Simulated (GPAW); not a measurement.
# C: optical spectrum from first principles

Aim: the dielectric function of C, and the optical constants that follow from it.

Method: DFT, PBE, plane-wave PAW (GPAW data sets), scalar-relativistic, RPA, optical limit, in GPAW 26.7.0.

Most raw output is cut from this account.

## (1) Starting point

Symmetry: Fd-3m, No. 227, cubic system. The conventional cell has a = 3.567 Å, b = 3.567 Å, c = 3.567 Å, α = 90.00°, β = 90.00°, γ = 90.00°. C has 4 C at 1.54 Å nearest.

## (2) Ground state

The self-consistent density comes first; it also tells whether there is a gap, which decides the occupations and the need for a Drude term.

This step: DFT, PBE, plane-wave PAW (GPAW data sets), scalar-relativistic, ground state (GPAW 26.7.0).

gs.py reads:

```python
from ase import Atoms
from ase.dft.bandgap import bandgap
from gpaw import GPAW, PW, FermiDirac

atoms = Atoms(['C', 'C'],
              cell=[[0.000000000000, 1.783370000000, 1.783370000000],
                    [1.783370000000, 0.000000000000, 1.783370000000],
                    [1.783370000000, 1.783370000000, 0.000000000000]],
              scaled_positions=[[0.750000000000, 0.750000000000, 0.750000000000],
                                [0.500000000000, 0.500000000000, 0.500000000000]],
              pbc=[True, True, True])
atoms.calc = GPAW(mode=PW(500), xc='PBE', kpts={'size': (11, 11, 11), 'gamma': True},
                  occupations=FermiDirac(0.05), maxiter=150, txt='gs.txt')
print('energy (eV)', atoms.get_potential_energy())
print('Fermi level (eV)', atoms.calc.get_fermi_level())
print('valence electrons', atoms.calc.get_number_of_electrons())
print('gap (eV)', bandgap(atoms.calc, output=None)[0])
print('direct gap (eV)', bandgap(atoms.calc, direct=True, output=None)[0])
atoms.calc.write('gs.gpw')
```

Run with:

```bash
$ OMP_NUM_THREADS=1 python gs.py
```

Run time: 4.3 s. Hardware: 1 thread of Arm Neoverse V1, shared host; peak memory 0.12 GiB.

Read-outs, printed or worked out from the files:

```
energy                 : -18.17 eV
Fermi energy           : 13.85 eV
gap on the k-mesh      : 4.129 eV
direct gap on the mesh : 5.597 eV
electrons              : 8
```

There is a gap, 4.13 eV on this mesh (points off the mesh can give less), so no carriers' term is needed.

## (3) Bands for the response

The response needs many more empty bands than the density does.

This step: DFT, PBE, plane-wave PAW (GPAW data sets), scalar-relativistic, bands at fixed density (GPAW 26.7.0).

nscf.py reads:

```python
from ase.dft.bandgap import bandgap
from gpaw import GPAW, FermiDirac

calc = GPAW('gs.gpw').fixed_density(kpts={'size': (17, 17, 17), 'gamma': True}, nbands=19, convergence={'bands': 13},
                                    occupations=FermiDirac(0.001), txt='nscf.txt')
print('gap (eV)', bandgap(calc, output=None)[0])
print('direct gap (eV)', bandgap(calc, direct=True, output=None)[0])
print('top band over the Fermi level (eV)', min(calc.get_eigenvalues(kpt=k)[12] for k in range(len(calc.get_ibz_k_points()))) - calc.get_fermi_level())
calc.write('full.gpw', mode='all')
```

Run with:

```bash
$ OMP_NUM_THREADS=1 python nscf.py
```

It took 16 s on 1 thread; peak memory 0.15 GiB.

Numbers from this step:

```
gap on the k-mesh : 4.132 eV
```

## (4) Dielectric function, RPA

Local fields let the induced charge screen the field inside the cell, which as a rule lowers ε, most along directions where the density is uneven.

This step: DFT, PBE, plane-wave PAW (GPAW data sets), scalar-relativistic, RPA, optical limit (GPAW 26.7.0).

df.py reads:

```python
from gpaw.response.df import DielectricFunction

df = DielectricFunction('full.gpw', frequencies={'type': 'nonlinear', 'domega0': 0.03, 'omega2': 8},
                        ecut=60,
                        eta=0.2,
                        nbands=13,
                        txt='df.txt')
for direction in ['x']:
    df.get_dielectric_function(xc='RPA', direction=direction, filename=f'df_{direction}.csv')
```

Run with:

```bash
$ OMP_NUM_THREADS=1 python df.py
```

It took 3.4 s on 1 thread; peak memory 0.16 GiB.

This step gave:

| Item | Value |
| --- | --- |
| electronic dielectric constant ε∞, mean over x, y and z (by symmetry where fewer were run) | 5.776 |
| main peak of Im epsilon, first axis | 11.69 eV |

The Im ε, E ∥ x has structure finer than the step of the table below, so its rows give means over 1 eV, whole bins alone (the curve runs from 0 to 21.9 eV). Peaks (eV: height): 11.1: 19.5, 11.7: 19.5, 13.6: 8.57.

Values under the direct gap are tails of Lorentzian lines. Im ε, E ∥ x against photon energy; means over each step:

| photon energy (eV) | Im ε, E ∥ x |
| --- | --- |
| 1 | 0.0178 |
| 2 | 0.0385 |
| 3 | 0.0673 |
| 4 | 0.118 |
| 5 | 0.291 |
| 6 | 1.55 |
| 7 | 2.92 |
| 8 | 3.83 |
| 9 | 5.09 |
| 10 | 7.75 |
| 11 | 15.6 |
| 12 | 13.3 |
| 13 | 6.83 |
| 14 | 6.47 |
| 15 | 3.82 |
| 16 | 3.69 |
| 17 | 2.66 |
| 18 | 1.67 |
| 19 | 1.64 |
| 20 | 1.07 |
| 21 | 0.874 |

Table of Re ε, E ∥ x by photon energy:

| photon energy (eV) | Re ε, E ∥ x |
| --- | --- |
| 0.0 | 5.78 |
| 0.5 | 5.79 |
| 1.0 | 5.82 |
| 1.5 | 5.88 |
| 2.0 | 5.96 |
| 2.5 | 6.07 |
| 3.0 | 6.21 |
| 3.5 | 6.40 |
| 4.0 | 6.65 |
| 4.5 | 6.99 |
| 5.0 | 7.47 |
| 5.5 | 8.25 |
| 6.0 | 8.59 |
| 6.5 | 8.88 |
| 7.0 | 8.21 |
| 7.5 | 8.42 |
| 8.0 | 8.54 |
| 8.5 | 8.63 |
| 9.0 | 9.29 |
| 9.5 | 9.55 |
| 10.0 | 10.6 |
| 10.5 | 10.9 |
| 11.0 | 8.85 |
| 11.5 | 3.06 |
| 12.0 | -7.27 |
| 12.5 | -4.22 |
| 13.0 | -1.60 |
| 13.5 | -1.93 |
| 14.0 | -4.04 |
| 14.5 | -3.90 |
| 15.0 | -2.71 |
| 15.5 | -2.30 |
| 16.0 | -2.00 |
| 16.5 | -2.73 |
| 17.0 | -2.77 |
| 17.5 | -2.37 |
| 18.0 | -1.94 |
| 18.5 | -1.42 |
| 19.0 | -1.49 |
| 19.5 | -1.55 |
| 20.0 | -1.31 |
| 20.5 | -1.02 |
| 21.0 | -0.514 |
| 21.5 | -0.321 |

Table of refractive index n and extinction k by photon energy:

| photon energy (eV) | n | k |
| --- | --- | --- |
| 0 | 2.40 | 0 |
| 1 | 2.41 | 0.00366 |
| 2 | 2.44 | 0.00783 |
| 3 | 2.49 | 0.0133 |
| 4 | 2.58 | 0.0223 |
| 5 | 2.73 | 0.0461 |
| 6 | 2.95 | 0.338 |
| 7 | 2.90 | 0.457 |
| 8 | 2.98 | 0.606 |
| 9 | 3.15 | 0.811 |
| 10 | 3.42 | 1.05 |
| 11 | 3.85 | 2.44 |
| 12 | 1.97 | 3.34 |
| 13 | 1.57 | 2.02 |
| 14 | 1.27 | 2.38 |
| 15 | 0.961 | 1.91 |
| 16 | 1.06 | 1.77 |
| 17 | 0.720 | 1.81 |
| 18 | 0.539 | 1.49 |
| 19 | 0.640 | 1.38 |
| 20 | 0.442 | 1.23 |
| 21 | 0.455 | 0.849 |

The Im ε, E ∥ x has structure finer than the step of the table below, so its rows give means over 0.5 eV, whole bins alone (the curve runs from 0 to 21.9 eV). Peaks (eV: height): without local fields 11.03: 20.4, 11.63: 19.5; with local fields 11.10: 19.5, 11.71: 19.5, 13.60: 8.57.

Values under the direct gap are tails of Lorentzian lines. Im ε, E ∥ x against photon energy; means over each step:

| photon energy (eV) | without local fields | with local fields |
| --- | --- | --- |
| 0.5 | 0.00909 | 0.00867 |
| 1.0 | 0.0185 | 0.0177 |
| 1.5 | 0.0287 | 0.0274 |
| 2.0 | 0.0402 | 0.0383 |
| 2.5 | 0.0536 | 0.0510 |
| 3.0 | 0.0701 | 0.0667 |
| 3.5 | 0.0917 | 0.0871 |
| 4.0 | 0.122 | 0.116 |
| 4.5 | 0.171 | 0.162 |
| 5.0 | 0.276 | 0.260 |
| 5.5 | 0.679 | 0.638 |
| 6.0 | 1.84 | 1.73 |
| 6.5 | 2.52 | 2.35 |
| 7.0 | 3.04 | 2.83 |
| 7.5 | 3.58 | 3.36 |
| 8.0 | 4.03 | 3.75 |
| 8.5 | 4.67 | 4.39 |
| 9.0 | 5.45 | 5.08 |
| 9.5 | 6.42 | 6.03 |
| 10.0 | 7.97 | 7.44 |
| 10.5 | 11.4 | 10.7 |
| 11.0 | 18.3 | 17.3 |
| 11.5 | 17.9 | 17.5 |
| 12.0 | 13.2 | 13.5 |
| 12.5 | 7.01 | 7.03 |
| 13.0 | 6.55 | 6.48 |
| 13.5 | 8.07 | 8.10 |
| 14.0 | 6.19 | 6.25 |
| 14.5 | 4.61 | 4.62 |
| 15.0 | 3.71 | 3.70 |
| 15.5 | 3.69 | 3.70 |
| 16.0 | 3.70 | 3.73 |
| 16.5 | 3.39 | 3.43 |
| 17.0 | 2.55 | 2.63 |
| 17.5 | 2.00 | 2.04 |
| 18.0 | 1.59 | 1.62 |
| 18.5 | 1.57 | 1.59 |
| 19.0 | 1.71 | 1.73 |
| 19.5 | 1.32 | 1.34 |
| 20.0 | 1.07 | 1.08 |
| 20.5 | 0.823 | 0.825 |
| 21.0 | 0.824 | 0.806 |
| 21.5 | 1.23 | 1.20 |

The loss function −Im 1/ε at q → 0, E ∥ x has structure finer than the step of the table below, so its rows give means over 0.5 eV, whole bins alone (the curve runs from 0 to 21.9 eV). Peaks (eV: height): 21.08: 0.966.

Values under the direct gap are tails of Lorentzian lines. Table of loss function −Im 1/ε at q → 0, E ∥ x by energy loss; means over each step:

| energy loss (eV) | loss function −Im 1/ε at q → 0, E ∥ x |
| --- | --- |
| 0.5 | 2.6e-4 |
| 1.0 | 5.2e-4 |
| 1.5 | 7.9e-4 |
| 2.0 | 0.00108 |
| 2.5 | 0.00138 |
| 3.0 | 0.00173 |
| 3.5 | 0.00212 |
| 4.0 | 0.00261 |
| 4.5 | 0.00330 |
| 5.0 | 0.00461 |
| 5.5 | 0.00917 |
| 6.0 | 0.0227 |
| 6.5 | 0.0287 |
| 7.0 | 0.0366 |
| 7.5 | 0.0401 |
| 8.0 | 0.0425 |
| 8.5 | 0.0459 |
| 9.0 | 0.0454 |
| 9.5 | 0.0477 |
| 10.0 | 0.0443 |
| 10.5 | 0.0450 |
| 11.0 | 0.0457 |
| 11.5 | 0.0561 |
| 12.0 | 0.0600 |
| 12.5 | 0.106 |
| 13.0 | 0.143 |
| 13.5 | 0.115 |
| 14.0 | 0.114 |
| 14.5 | 0.132 |
| 15.0 | 0.177 |
| 15.5 | 0.196 |
| 16.0 | 0.203 |
| 16.5 | 0.180 |
| 17.0 | 0.183 |
| 17.5 | 0.208 |
| 18.0 | 0.253 |
| 18.5 | 0.339 |
| 19.0 | 0.329 |
| 19.5 | 0.322 |
| 20.0 | 0.375 |
| 20.5 | 0.493 |
| 21.0 | 0.849 |
| 21.5 | 0.780 |

Optical constants at common wavelengths, from n + ik = √ε:

| wavelength (nm) | n | k | R (%) | 1/α |
| --- | --- | --- | --- | --- |
| 800 | 2.43 | 0.006 | 17.3 | 11 µm |
| 633 | 2.44 | 0.008 | 17.5 | 6.6 µm |
| 450 | 2.48 | 0.012 | 18.0 | 3.0 µm |
| 405 | 2.50 | 0.014 | 18.3 | 2.3 µm |
| 365 | 2.52 | 0.016 | 18.7 | 1.8 µm |
| 308 | 2.58 | 0.023 | 19.5 | 1.1 µm |
| 193 | 2.98 | 0.342 | 25.3 | 45 nm |

Below the direct gap, k and the depth come from the tails of the Lorentzian lines, not from transitions.

Rows near the edge hang on the gap, which this functional as a rule makes too small, and phonon-assisted absorption is left out.

## (5) Results

| Property | Result |
| --- | --- |
| electronic dielectric constant ε∞, mean over x, y and z (by symmetry where fewer were run) (RPA) | 5.78 |
| main peak of Im epsilon, first axis | 11.7 eV |

In words: At this level (PBE, RPA) C has ε∞ = 5.78 and n = 2.41 at 1550 nm, and Im ε peaks at 11.7 eV. On the mesh the gap is 4.13 eV and the least direct gap 5.60 eV, so on this mesh the band edges lie at different points. Local fields change the static value along x from 5.92 to 5.78 (-2 %). Distinct maxima of Im ε, read by a parabola through the highest points, lie at 11.07 eV (20), 11.69 eV (20) and 13.56 eV (8.6). Excitons and phonon-assisted transitions are missing; PBE gaps are as a rule too small, which pulls the onset down and ε∞ up. The sum runs over mesh points, so small or evenly spaced maxima can still be ripples of the mesh.

[Machine, clock and banner lines and Python warnings are left out of the logs.]

[Logs are printed without paths, hosts, clocks, repeated set-up lines and the standing remarks that a program may print on its own settings, such as how far it seeks lower states.]

[Hosts, paths, dates, database ids (printed as entryN), source tags and the programs' standing remarks are cut or masked in the printed files.]
